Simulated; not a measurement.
# SrVO3: parallel and opposed starts

A self-consistent run ends on one state, which hangs on the start. Several orders of SrVO3 are therefore started and their energies compared.

Method: PBEsol with U = 3.2 eV on V d; plane-wave spin-polarised DFT, collinear, PAW, self-consistent single point; PAW set soft_1.

### 1. The structure

The structure is cubic, space group Pm-3m (No. 221). Conventional cell: a = 3.841 Å, b = 3.841 Å, c = 3.841 Å, α = 90.00°, β = 90.00°, γ = 90.00°. Nearest to Sr lie 12 O at 2.72 Å. Nearest to V lie 6 O at 1.92 Å. O has 2 V at 1.92 Å and 4 Sr at 2.72 Å nearest. Farther neighbours and most contacts between anions are not listed.

### 2. Run 1 (ferro +)

The first start has every moment pointing the same way.

File input.yaml:

```yaml
crystal:
  lattice:
    - [3.8409, 0.0, 0.0]
    - [0.0, 3.8409, 0.0]
    - [0.0, 0.0, 3.8409]
  atoms:
    - { symbol: Sr, position: [0.5, 0.5, 0.5] }
    - { symbol: V, position: [0.0, 0.0, 0.0], spin: 2.0 }
    - { symbol: O, position: [0.5, 0.0, 0.0] }
    - { symbol: O, position: [0.0, 0.5, 0.0] }
    - { symbol: O, position: [0.0, 0.0, 0.5] }
magnetization:
  spin_polarized: true
kpoints:
  mp_grid: { grid: [8, 8, 8] }
hamiltonian:
  xc: pbesol
  hubbard: { sites: [{ species: V, l: d, u_eff: 3.2 }] }
  pseudopotentials: { kind: paw, paw: { folder: soft_1 }, xc_functional: pbe }
scf:
  occupations: { method: fermi_dirac, width: 0.05 }
checkpoint:
  write: ground.run
  compress: false
  write_wavefunctions: false
  write_every: 100000
```

On the command line:

```console
$ dft run input.yaml --threads 4 --pin off --max-ram 8192MiB --backend cpu --events-out ev --progress --plain --runs-dir out
```

Numbers of over 12 decimals in the logs are rounded to 6 here.

The log of the run:

```text
Sr: projections on atomic orbitals take those of the free atom [Ar 3d10] 4s2 4p6 5s2, of charge +0.00 (hamiltonian.pseudopotentials.projection_atoms); the dataset's partial waves leave at most 2.8e-6 of an orbital's norm unspanned inside its sphere
V: projections on atomic orbitals take those of the free atom [Ne] 3s2 3p6 3d3 4s2, of charge +0.00 (hamiltonian.pseudopotentials.projection_atoms); the dataset's partial waves leave at most 5.8e-7 of an orbital's norm unspanned inside its sphere
O: projections on atomic orbitals take those of the free atom [He] 2s2 2p4, of charge +0.00 (hamiltonian.pseudopotentials.projection_atoms); the dataset's partial waves leave at most 1.9e-8 of an orbital's norm unspanned inside its sphere
Engine: dft, aarch64-unknown-linux-gnu
Pseudopotentials: kind: paw
Pseudopotential: Sr, paw, valence charge 10, recommended cutoff 420 eV (normal), soft_1/Sr.paw
Pseudopotential: V, paw, valence charge 13, recommended cutoff 420 eV (normal), soft_1/V.paw
Pseudopotential: O, paw, valence charge 6, recommended cutoff 420 eV (normal), soft_1/O.paw
Functional definition: PBEsol
  exchange = pbesol_x
  correlation = pbesol_c
Crystal: 5 atoms, lattice volume = 56.663 Å³
Basis set: ecut = 420 eV, 1141 PW (Γ)
Bands: 27, of which v1, the nominal top of the filled ones, is band 21 counted from 1 (20 counted from 0)
Symmetry: 48 space group operations
Space group: Pm-3m (ITA 221), of the structure as read, at distance tolerance 3.8e-5 Å
Magnetic group: BNS 221.92 (UNI 1594), of the structure as read, at distance tolerance 3.8e-5 Å
k-points: 35 of 512
Non-local potential: Sr, projectors of the file, l = 0: 3, l = 1: 2, l = 2: 2
Non-local potential: V, projectors of the file, l = 0: 3, l = 1: 2, l = 2: 3, l = 3: 1
Non-local potential: O, projectors of the file, l = 0: 2, l = 1: 2, l = 2: 1
PAW form: soft (Blöchl's): semilocal exchange-correlation on the pseudo side does not see the compensation charge
PAW frozen core: Sr, regenerated for the run's functional, and the local potential with it (the file was generated under x = pbe(κ = 0.804, μ = 0.219515), c = pbe(β = 0.066725))
PAW frozen core: V, regenerated for the run's functional, and the local potential with it (the file was generated under x = pbe(κ = 0.804, μ = 0.219515), c = pbe(β = 0.066725))
PAW frozen core: O, regenerated for the run's functional, and the local potential with it (the file was generated under x = pbe(κ = 0.804, μ = 0.219515), c = pbe(β = 0.066725))
PAW one-centre angular grid: Sr, 110 points (default); XC on 64 Gauss nodes
PAW one-centre angular grid: V, 590 points (default); XC on 64 Gauss nodes
PAW one-centre angular grid: O, 110 points (default); XC on 64 Gauss nodes
Initial density: superposition of atomic densities (chi_scale 0.1, normalization cell, long waves kept (reshape's long-wave potential 0.00 eV rms))
Starting moments: Σ|m| = 2 μB on 1 of 5 sites
Initial wavefunctions: pseudopotential atomic-orbital guess
Functional: x = pbesol(κ = 0.804, μ = 0.123457), c = pbesol(β = 0.046)
SCF iter   1: F=—  HF=-8063.240695 eV  |F-HF|=—  |Δ(HF+E_count)|=         —  Δρ=5.03e-2 (↑5.03e-2 ↓3.63e-2)  dr2=1.45e0  dr2_m=6.54e-1  M=1.000 μB ∫|m|=1.571 μB  β_m=0.30  ethr=3.10e-3  ⟨swp⟩=7.6  Hψ=9359  notcnv=0
preconditioner: auto → Kerker (q_TF=auto, 2.585 Å⁻¹)  [metal: Δε(μ)=0.041 eV  Ē_g=13.149 eV  σ=0.050 eV  W_gap=0.20  n_scr=18 (ndim 8)  ℏωp=27.5 eV  f_vac=0.000  D(μ)=0.90/eV (n_scr^D=6)]
spin=Collinear: Kerker preconditioning applied to the charge; magnetization (m = ρ↑ − ρ↓) channel mixes plain (no charge-response kernel on spin).
SCF iter   2: F=—  HF=-8063.298137 eV  |F-HF|=—  |Δ(HF+E_count)|=   5.74e-2  Δρ=3.38e-2 (↑3.38e-2 ↓2.81e-2)  dr2=8.04e-1  dr2_m=3.27e-1  M=1.000 μB ∫|m|=1.567 μB  β_m=0.30  ethr=3.10e-3  ⟨swp⟩=2.1  Hψ=2802  notcnv=0  defer=84
SCF iter   3: F=—  HF=-8063.275635 eV  |F-HF|=—  |Δ(HF+E_count)|=   2.25e-2  Δρ=2.21e-2 (↑1.37e-2 ↓2.21e-2)  dr2=1.12e-1  dr2_m=1.46e-1  M=1.000 μB ∫|m|=1.596 μB  β_m=0.30  ethr=1.96e-3  ⟨swp⟩=3.1  Hψ=3878  notcnv=0  defer=84
SCF iter   4: F=—  HF=-8063.305208 eV  |F-HF|=—  |Δ(HF+E_count)|=   2.96e-2  Δρ=1.40e-2 (↑1.40e-2 ↓1.33e-2)  dr2=2.29e-2  dr2_m=9.11e-2  M=1.000 μB ∫|m|=1.553 μB  β_m=0.30  ethr=2.74e-4  ⟨swp⟩=2.4  Hψ=3626  notcnv=0  defer=84
SCF iter   5: F=—  HF=-8063.335098 eV  |F-HF|=—  |Δ(HF+E_count)|=   2.99e-2  Δρ=1.02e-2 (↑9.61e-3 ↓1.02e-2)  dr2=6.61e-3  dr2_m=4.83e-2  M=1.000 μB ∫|m|=1.547 μB  β_m=0.30  ethr=5.59e-5  ⟨swp⟩=2.1  Hψ=3324  notcnv=0  defer=84
SCF iter   6: F=—  HF=-8063.355274 eV  |F-HF|=—  |Δ(HF+E_count)|=   2.02e-2  Δρ=7.76e-3 (↑7.76e-3 ↓7.22e-3)  dr2=2.85e-3  dr2_m=2.81e-2  M=1.000 μB ∫|m|=1.529 μB  β_m=0.30  ethr=1.61e-5  ⟨swp⟩=2.0  Hψ=3024  notcnv=0  defer=84
SCF iter   7: F=—  HF=-8063.365957 eV  |F-HF|=—  |Δ(HF+E_count)|=   1.07e-2  Δρ=5.67e-3 (↑5.67e-3 ↓5.44e-3)  dr2=9.21e-5  dr2_m=1.60e-2  M=1.000 μB ∫|m|=1.517 μB  β_m=0.30  ethr=6.95e-6  ⟨swp⟩=2.2  Hψ=3213  notcnv=0  defer=84
Mixer restart at iter 7: flushing history
spin-set hold released at iteration 7 (site moments contracting): the magnetisation degrees of freedom join the quasi-Newton model from the next iteration; the mixer history was flushed
SCF iter   8: F=—  HF=-8063.371936 eV  |F-HF|=—  |Δ(HF+E_count)|=   5.98e-3  Δρ=4.26e-3 (↑4.26e-3 ↓4.15e-3)  dr2=3.57e-5  dr2_m=9.16e-3  M=1.000 μB ∫|m|=1.508 μB  β_m=0.65  ethr=2.25e-7  ⟨swp⟩=2.3  Hψ=3305  notcnv=0  defer=84
SCF iter   9: F=—  HF=-8063.380186 eV  |F-HF|=—  |Δ(HF+E_count)|=   8.25e-3  Δρ=8.06e-4 (↑8.06e-4 ↓2.94e-4)  dr2=1.76e-4  dr2_m=1.42e-4  M=1.000 μB ∫|m|=1.472 μB  β_m=0.74  ethr=8.71e-8  ⟨swp⟩=3.4  Hψ=4383  notcnv=0  defer=84
[...]
SCF 1 converged in 14 iterations: F = -8063.380250 eV  dr2 = 5.10e-10
  greatest PAW one-centre occupation: 1.000 electrons in one spin orbital (limit 2), on the V atom at site 1 (counted from 0), in its partial waves of l = 0
Symmetry: 12 space group operations
k-points: 65 of 512
Initial density: read from a saved state, or passed on in memory by an earlier SCF of this step, an earlier step, the calling program or the single point that the run made first
Starting moments: Σ|m| = 2 μB on 1 of 5 sites; this step starts from the density that it was given
[...]
preconditioner: auto → Kerker (q_TF=auto, 2.585 Å⁻¹)  [metal: Δε(μ)=0.053 eV  Ē_g=12.919 eV  σ=0.050 eV  W_gap=0.26  n_scr=18 (ndim 8)  ℏωp=27.5 eV  f_vac=0.000  D(μ)=0.24/eV (n_scr^D=0)]
spin=Collinear: Kerker preconditioning applied to the charge; magnetization (m = ρ↑ − ρ↓) channel mixes plain (no charge-response kernel on spin).
[...]
SCF 2 converged in 7 iterations: F = -8063.387715 eV  dr2 = 5.28e-9
Symmetry: 8 space group operations
k-points: 105 of 512
[...]
preconditioner: auto → Kerker (q_TF=auto, 2.585 Å⁻¹)  [metal: Δε(μ)=0.030 eV  Ē_g=12.917 eV  σ=0.050 eV  W_gap=0.15  n_scr=18 (ndim 8)  ℏωp=27.5 eV  f_vac=0.000  D(μ)=0.29/eV (n_scr^D=0)]
spin=Collinear: Kerker preconditioning applied to the charge; magnetization (m = ρ↑ − ρ↓) channel mixes plain (no charge-response kernel on spin).
[...]
SCF iter   8: F=-8063.375627 eV  HF=-8063.375627 eV  |F-HF|=1.34e-9  |Δ(HF+E_count)|=  4.55e-11  Δρ=1.61e-6 (↑1.61e-6 ↓9.78e-7)  dr2=1.77e-9  dr2_m=2.84e-10  M=1.000 μB ∫|m|=1.304 μB  ethr=4.38e-12  ⟨swp⟩=1.2  Hψ=18312  notcnv=0
SCF 3 converged in 8 iterations: F = -8063.375627 eV  dr2 = 1.77e-9
iter 1 solved again at ethr=3.33e-6 eV; its pass at ethr=3.10e-3 eV (dr2=1.36e-3 eV) is discarded
SCF iter   1: F=—  HF=-8063.387716 eV  |F-HF|=—  |Δ(HF+E_count)|=         —  Δρ=2.90e-6 (↑2.90e-6 ↓1.54e-6)  dr2=6.48e-9  dr2_m=3.99e-10  M=1.000 μB ∫|m|=1.309 μB  β_m=0.30  ethr=3.33e-6  ⟨swp⟩=3.5  Hψ=26124  notcnv=0
eigensolver tolerance schedule: the retry pair's looser diagonalisation over-reported the residual by 210436.99 of it (diagonalisation noise at an unbounded share of the residual, at the tolerance the schedule requests for it); recorded, not acted on — ethr = c·dr2/N_el stays at c = 1.0e-1
preconditioner: auto → Kerker (q_TF=auto, 2.585 Å⁻¹)  [metal: Δε(μ)=0.009 eV  Ē_g=12.761 eV  σ=0.050 eV  W_gap=0.04  n_scr=18 (ndim 8)  ℏωp=27.5 eV  f_vac=0.000  D(μ)=1.10/eV (n_scr^D=6)]
spin=Collinear: Kerker preconditioning applied to the charge; magnetization (m = ρ↑ − ρ↓) channel mixes plain (no charge-response kernel on spin).
SCF iter   2: F=—  HF=-8063.387715 eV  |F-HF|=—  |Δ(HF+E_count)|=   5.72e-7  Δρ=1.79e-6 (↑1.79e-6 ↓3.92e-7)  dr2=1.59e-9  dr2_m=3.31e-10  M=1.000 μB ∫|m|=1.309 μB  β_m=0.38  ethr=1.58e-11  ⟨swp⟩=7.8  Hψ=16848  notcnv=0
SCF iter   3: F=-8063.387715 eV  HF=-8063.387715 eV  |F-HF|=1.76e-10  |Δ(HF+E_count)|=  2.69e-10  Δρ=6.87e-7 (↑6.87e-7 ↓5.27e-7)  dr2=3.14e-10  dr2_m=1.43e-10  M=1.000 μB ∫|m|=1.309 μB  ethr=3.88e-12  ⟨swp⟩=1.0  Hψ=9170  notcnv=0
SCF 4 converged in 3 iterations: F = -8063.387715 eV  dr2 = 3.14e-10
Symmetry: 4 space group operations
k-points: 150 of 512
Initial wavefunctions: those read from a saved state, or passed on in memory by an earlier step or the calling program
iter 1 solved again at ethr=1.00e-12 eV; its pass at ethr=2.44e-6 eV (dr2=3.16e-10 eV) is discarded
SCF iter   1: F=—  HF=-8063.387715 eV  |F-HF|=—  |Δ(HF+E_count)|=         —  Δρ=6.97e-7 (↑6.97e-7 ↓5.25e-7)  dr2=3.15e-10  dr2_m=1.46e-10  M=1.000 μB ∫|m|=1.309 μB  ethr=1.00e-12  ⟨swp⟩=1.0  Hψ=43395  notcnv=0
spin=Collinear: Kerker preconditioning applied to the charge; magnetization (m = ρ↑ − ρ↓) channel mixes plain (no charge-response kernel on spin).
SCF iter   2: F=—  HF=-8063.387715 eV  |F-HF|=—  |Δ(HF+E_count)|=   1.69e-8  Δρ=6.42e-5 (↑6.42e-5 ↓4.93e-5)  dr2=6.94e-6  dr2_m=1.33e-7  M=1.000 μB ∫|m|=1.309 μB  ethr=2.44e-6  ⟨swp⟩=1.0  Hψ=31656  notcnv=0
SCF iter   3: F=—  HF=-8063.387715 eV  |F-HF|=—  |Δ(HF+E_count)|=   3.02e-8  Δρ=1.03e-5 (↑1.03e-5 ↓7.44e-6)  dr2=1.66e-7  dr2_m=3.10e-9  M=1.000 μB ∫|m|=1.309 μB  ethr=2.01e-8  ⟨swp⟩=1.0  Hψ=17400  notcnv=0
SCF iter   4: F=-8063.387715 eV  HF=-8063.387715 eV  |F-HF|=1.79e-9  |Δ(HF+E_count)|=   1.06e-8  Δρ=1.58e-6 (↑1.58e-6 ↓8.86e-7)  dr2=2.60e-9  dr2_m=1.74e-10  M=1.000 μB ∫|m|=1.309 μB  ethr=2.44e-10  ⟨swp⟩=1.0  Hψ=17400  notcnv=0
an SCF along what the orbitals of the run's state read of its open shells (or to have them read: on a GPU, or by another smearing), with 44 of the crystal's symmetry operations given up (150 k-points in place of 35), reached no lower state that the run goes on to. This is no proof of a minimum
SCF converged after 3 iterations
Magnetization: 1.0000 μB (21.0000 up, 20.0000 down)
Absolute magnetization: 1.3088 μB (∫|ρ↑−ρ↓|, with the PAW one-centre terms)
Spin contamination: 0.0420 ħ² per cell (⟨S²⟩ above its minimum at these occupations)
Per-site moments (μB) at R_I (Å): [(0.00122328, 1.120320), (0.868945, 0.792185625), (-0.046291, 0.792185625), (-0.046291, 0.792185625), (-0.046291, 0.792185625)]
Free energy (F): -8063.387715 eV
Harris-Foulkes:  -8063.387715 eV  (|F-HF|=1.76e-10)
Internal energy: -8063.378774 eV  (E = F + TS)
E sigma→0 (E₀):  -8063.383245 eV
Entropy (-TS):   -0.008942 eV (-1.788 meV/atom)
Fermi energy:    11.931033 eV
--- Per-component energies (eV) ---
  E_band       = -224.915422
  E_kinetic    = 1035.271327
  E_local      = -2731.435928  (includes V_loc(G=0)·N_el)
  E_nonlocal   = 469.615326
  E_hartree    = 978.142146
  E_xc         = -502.964044
  E_vxc        = -576.543087  (∫ρ·V_xc dr)
  E_hubbard    = 2.955726  (on-site DFT+U / exact-exchange correction)
  E_vhub       = 0.649716  (the Hubbard potential's part of the band-sum identity)
  E_paw        = -4206.299998  (= ΣΔE_a)
  E_vpaw       = -378.761717  (= ΣTr[D̂ρ^β])
  E_aug_tail   = 0.003825  (compensation charges beyond the density's cutoff)
  E_ewald      = -3109.057044
  E_core_change = 0.389891  (= ΣΔE_core)
  E_smearing   = -0.008942  (= −TS)
  E_closure    = -0.000000  (closes the sum)
  Σ components = -8063.387715   (vs F -8063.387715, Δ=0.00e0)
--- Band table (eV; the first three rows and the last of 130) ---
  k-point 0 ↑: bands = [... 17 lower, 9.3855, 10.0928, 10.1072, 10.1072, 10.9495, 10.9495, 13.4814, 13.4814, ... 2 higher]
  k-point 1 ↑: bands = [... 17 lower, 9.5857, 9.7103, 9.9521, 10.1891, 11.1870, 11.4181, 13.4906, 14.0031, ... 2 higher]
  k-point 2 ↑: bands = [... 17 lower, 8.7714, 9.7127, 9.7925, 10.3340, 11.7584, 12.1556, 13.5109, 14.8980, ... 2 higher]
  k-point 64 ↓: bands = [... 17 lower, 10.4049, 10.4549, 10.4549, 14.7557, 14.7557, 15.5661, 17.6067, 17.6067, ... 2 higher]
Occupation matrices written to <dir>
```

Elapsed: 95 s, on 4 threads of Arm Neoverse V1, shared host; peak memory 1.4 GiB.

Site moment by atom:

```tsv
atom	site moment (μB)
Sr1	0.001
V2	0.869
O3	-0.046
O4	-0.046
O5	-0.046
```

The run ends ferromagnetic, with moments up to 0.869 μB.

### 3. Run 2 (antiferro q=(1/2,1/2,1/2) +−)

Wavevectors q are in fractions of the reciprocal vectors of the first cell as typed.

Opposed moments come next; the k mesh has the same density, so that energies compare.

The shells start from the occupation matrices of the lowest run so far, in the hope that the orders share one orbital state.

The cell is doubled to 10 atoms to hold this order.

File input.yaml:

```yaml
crystal:
  lattice:
    - [7.6818, 0.0, 0.0]
    - [3.8409, 3.8409, 0.0]
    - [3.8409, 0.0, 3.8409]
  atoms:
    - { symbol: Sr, position: [0.75, 0.5, 0.5] }
    - { symbol: Sr, position: [0.25, 0.5, 0.5] }
    - { symbol: V, position: [0.0, 0.0, 0.0], spin: 2.0 }
    - { symbol: V, position: [0.5, 0.0, 0.0], spin: -2.0 }
    - { symbol: O, position: [0.25, 0.0, 0.0] }
    - { symbol: O, position: [0.75, 0.0, 0.0] }
    - { symbol: O, position: [0.75, 0.5, 0.0] }
    - { symbol: O, position: [0.25, 0.5, 0.0] }
    - { symbol: O, position: [0.75, 0.0, 0.5] }
    - { symbol: O, position: [0.25, 0.0, 0.5] }
magnetization:
  spin_polarized: true
kpoints:
  mp_grid: { grid: [4, 8, 8] }
hamiltonian:
  xc: pbesol
  hubbard:
    occupation_matrices:
      a1_more:
        matrix:
          - [0.322, -0.0063, -0.0063, 0.0, 0.0126]
          - [-0.0063, 0.5262, 0.1602, -0.0109, 0.1602]
          - [-0.0063, 0.1602, 0.5262, 0.0109, 0.1602]
          - [0.0, -0.0109, 0.0109, 0.322, 0.0]
          - [0.0126, 0.1602, 0.1602, 0.0, 0.5262]
      a1_less:
        matrix:
          - [0.2914, -0.0018, -0.0018, 0.0, 0.0035]
          - [-0.0018, 0.161, -0.0087, -0.0031, -0.0087]
          - [-0.0018, -0.0087, 0.161, 0.0031, -0.0087]
          - [0.0, -0.0031, 0.0031, 0.2914, 0.0]
          - [0.0035, -0.0087, -0.0087, 0.0, 0.161]
    sites:
      - { site: 2, l: d, u_eff: 3.2, starting_ns: [{ spin: up, occupation_matrix: a1_more }, { spin: down, occupation_matrix: a1_less }] }
      - { site: 3, l: d, u_eff: 3.2, starting_ns: [{ spin: up, occupation_matrix: a1_less }, { spin: down, occupation_matrix: a1_more }] }
  pseudopotentials: { kind: paw, paw: { folder: soft_1 }, xc_functional: pbe }
scf:
  occupations: { method: fermi_dirac, width: 0.05 }
  lower_state_search: "off"
checkpoint:
  write: ground.run
  compress: false
  write_wavefunctions: false
  write_every: 100000
```

The log of the run:

```text
Warning: crystal.symmetry: narrowed to the stabiliser of the occupation matrices — unitary ops 48 → 4, anti-unitary 48 → 4; lowered by the specified shells (site 2, l: d), (site 3, l: d); largest admitted image defect 4.4e-16, smallest excluded 8.5e-5 — at a rounding scale rather than a splitting's, so precision (not physics) most likely lowered the group: (i) a fixed point transcribed at too few decimals — re-emit the block at full precision (to 7 decimals or more, rounded to nearest) from a symmetrised source (a converged report's `n_mat` / `n_mat_spinor`) (of a frozen-density pass: in the run whose state it reads); [rest of the remark cut]
[...]
Crystal: 10 atoms, lattice volume = 113.326 Å³
Basis set: ecut = 420 eV, 2229 PW (Γ)
Bands: 53, of which v1, the nominal top of the filled ones, is band 41 counted from 1 (40 counted from 0)
Symmetry: 4 space group operations
k-points: 78 of 256
[...]
Starting moments: Σ|m| = 4 μB on 2 of 10 sites
[...]
SCF iter   1: F=—  HF=-16126.786224 eV  |F-HF|=—  |Δ(HF+E_count)|=         —  Δρ=5.14e-2 (↑5.14e-2 ↓5.14e-2)  dr2=3.32e0  dr2_m=1.79e0  M=0.000 μB ∫|m|=2.418 μB  β_m=0.30  ethr=3.10e-3  ⟨swp⟩=8.5  Hψ=19323  notcnv=0  defer=84
[...]
spin=Collinear: Resta preconditioning applied to the charge; magnetization (m = ρ↑ − ρ↓) channel mixes plain (no charge-response kernel on spin).
SCF iter   2: F=—  HF=-16126.633769 eV  |F-HF|=—  |Δ(HF+E_count)|=   1.52e-1  Δρ=3.59e-2 (↑3.59e-2 ↓3.59e-2)  dr2=1.55e0  dr2_m=8.98e-1  M=0.000 μB ∫|m|=2.393 μB  β_m=0.30  ethr=3.10e-3  ⟨swp⟩=2.2  Hψ=5312  notcnv=0  defer=376
[...]
SCF iter  14: F=-16126.804766 eV  HF=-16126.804766 eV  |F-HF|=2.46e-8  |Δ(HF+E_count)|=   4.06e-8  Δρ=2.76e-6 (↑2.76e-6 ↓2.76e-6)  dr2=2.96e-8  dr2_m=7.70e-11  M=0.000 μB ∫|m|=2.021 μB  ethr=1.22e-10  ⟨swp⟩=2.9  Hψ=8092  notcnv=0
SCF 1 converged in 14 iterations: F = -16126.804766 eV  dr2 = 2.96e-8
[...]
SCF converged after 14 iterations
Magnetization: 0.0000 μB (41.0000 up, 41.0000 down)
Absolute magnetization: 2.0212 μB (∫|ρ↑−ρ↓|, with the PAW one-centre terms)
[...]
Per-site moments (μB) at R_I (Å): [(-1.3439650053803043e-17, 1.120320), (1.417611368111937e-17, 1.120320), (0.745371, 0.792186), (-0.745371, 0.792185625), (-1.2972251965496324e-16, 0.792185625), (1.7774665067291585e-16, 0.792186), (1.0201443346344138e-17, 0.792185625), (-8.986367003568345e-18, 0.792185625), (5.829898216428358e-18, 0.792185625), (-2.0714447295263165e-19, 0.792185625)]
Free energy (F): -16126.804766 eV
[...]
Internal energy: -16126.802731 eV  (E = F + TS)
E sigma→0 (E₀):  -16126.803748 eV
Entropy (-TS):   -0.002035 eV (-0.203 meV/atom)
Fermi energy:    11.616299 eV
[...]
--- Specified on-site occupations, and those of the state reported ---
  electrons in the specified blocks: 6.5768 specified, 6.5235 found
  site 2 (l=d) ↑: largest change of an orbital's occupation 0.1219; electrons 2.2226 specified, 2.0949 found; spectral distance 0.1646
  site 3 (l=d) ↓: largest change of an orbital's occupation 0.1219; electrons 2.2226 specified, 2.0949 found; spectral distance 0.1646
[...]
Occupation matrices written to <dir>
```

Wall time 11 s (4 threads); peak memory 1 GiB.

Site moment by atom:

```tsv
atom	site moment (μB)
Sr1	0.000
Sr2	0.000
V3	0.745
V4	-0.745
O5	0.000
O6	0.000
O7	0.000
O8	0.000
O9	0.000
O10	0.000
```

The run ends antiferromagnetic, with moments up to 0.745 μB, 2.93 meV an atom below the first run in free energy.

(Continued in part 2 of 2.)

[Logs and program files are shortened in this print: banners, set-up blocks, solver, clock and traceback lines can be left out without a mark of their own.]

[Logs are printed without paths, hosts, clocks, repeated set-up lines and the standing remarks that a program may print on its own settings, such as how far it seeks lower states.]

[Hosts, paths, dates, database ids (printed as entryN), source tags and the programs' standing remarks are cut or masked in the printed files.]

[Where a cell is said to come from a database of computed structures, the database is the Materials Project.]
